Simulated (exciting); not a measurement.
Two BSE runs for the Si K edge of SiS2, space group I-42d. Run A: exciting, all-electron LAPW+lo, LDA, exchange and screened direct term (singlet BSE), 3×3×3 shifted k points, 43 conduction bands, |G+q| up to 3 bohr⁻¹, full RPA screening with nempty = 77, Lorentzian half width 0.45 eV. Run B differs in one setting: k mesh, kernel cutoff, basis, band set, screening or width.

Energy from the Kohn–Sham onset, core level to the lowest empty state found on the meshes used; one zero for both, scaled to A's maximum:

```tsv
E (eV)	A	B
-6.0	0.01	0.00
-5.5	0.01	0.00
-5.0	0.02	0.00
-4.5	0.02	0.00
-4.0	0.02	0.01
-3.5	0.03	0.01
-3.0	0.04	0.01
-2.5	0.07	0.02
-2.0	0.11	0.03
-1.5	0.23	0.07
-1.0	0.62	0.36
-0.5	0.94	1.82
0.0	0.50	0.32
0.5	0.40	0.40
1.0	0.35	0.38
1.5	0.32	0.30
2.0	0.28	0.28
2.5	0.24	0.22
3.0	0.20	0.20
3.5	0.17	0.15
4.0	0.15	0.15
4.5	0.14	0.14
5.0	0.13	0.11
5.5	0.14	0.13
6.0	0.15	0.15
6.5	0.15	0.14
7.0	0.17	0.18
7.5	0.16	0.16
8.0	0.17	0.20
8.5	0.16	0.17
9.0	0.14	0.12
9.5	0.15	0.19
10.0	0.15	0.15
10.5	0.15	0.15
11.0	0.15	0.17
11.5	0.14	0.15
12.0	0.13	0.13
12.5	0.12	0.13
13.0	0.12	0.11
13.5	0.11	0.13
14.0	0.11	0.09
14.5	0.10	0.09
15.0	0.11	0.11
15.5	0.11	0.12
```

**Question.** Which is the likeliest?

The half width (eV) from 0.45 to 0.11. The spectrum differs from run A by 85 % r.m.s. The highest maximum lies at -0.6 eV (3.21), against -0.6 eV (1.00). Only the width of each line changes; the area stays. A table step wider than the lines misses their tops. Other settings could leave a like mark; this is the change that was made.

Wall times in the study that this comes from, which may hold more runs than are used here (exciting, LDA, LAPW, SiS2, 6 atoms), on shared hosts:

| run | k-mesh | empty bands | hardware | runs | wall time |
| --- | --- | --- | --- | --- | --- |
| SCF | 3×3×4 | – | 2 MPI ranks of Intel Xeon 6975P-C (Granite Rapids) | 2 | 2.3 to 2.7 min each |
| core-level BSE | 3×3×3 | 43 | 2 MPI ranks of Intel Xeon 6975P-C (Granite Rapids) | 1 | 28 min |
| core-level BSE, from stored matrix elements | 3×3×3 | 43 | 2 threads of Intel Xeon 6975P-C (Granite Rapids) | 1 | 9 s |

Each time is that of one step. Some steps read the files of earlier runs, which need not all be listed here.

[Banner, clock and machine lines of the logs are left out without a mark of their own.]

[Logs are printed without paths, hosts, clocks, repeated set-up lines and the standing remarks that a program may print on its own settings, such as how far it seeks lower states.]

[Hosts, paths, dates, database ids (printed as entryN), source tags and the programs' standing remarks are cut or masked in the printed files.]
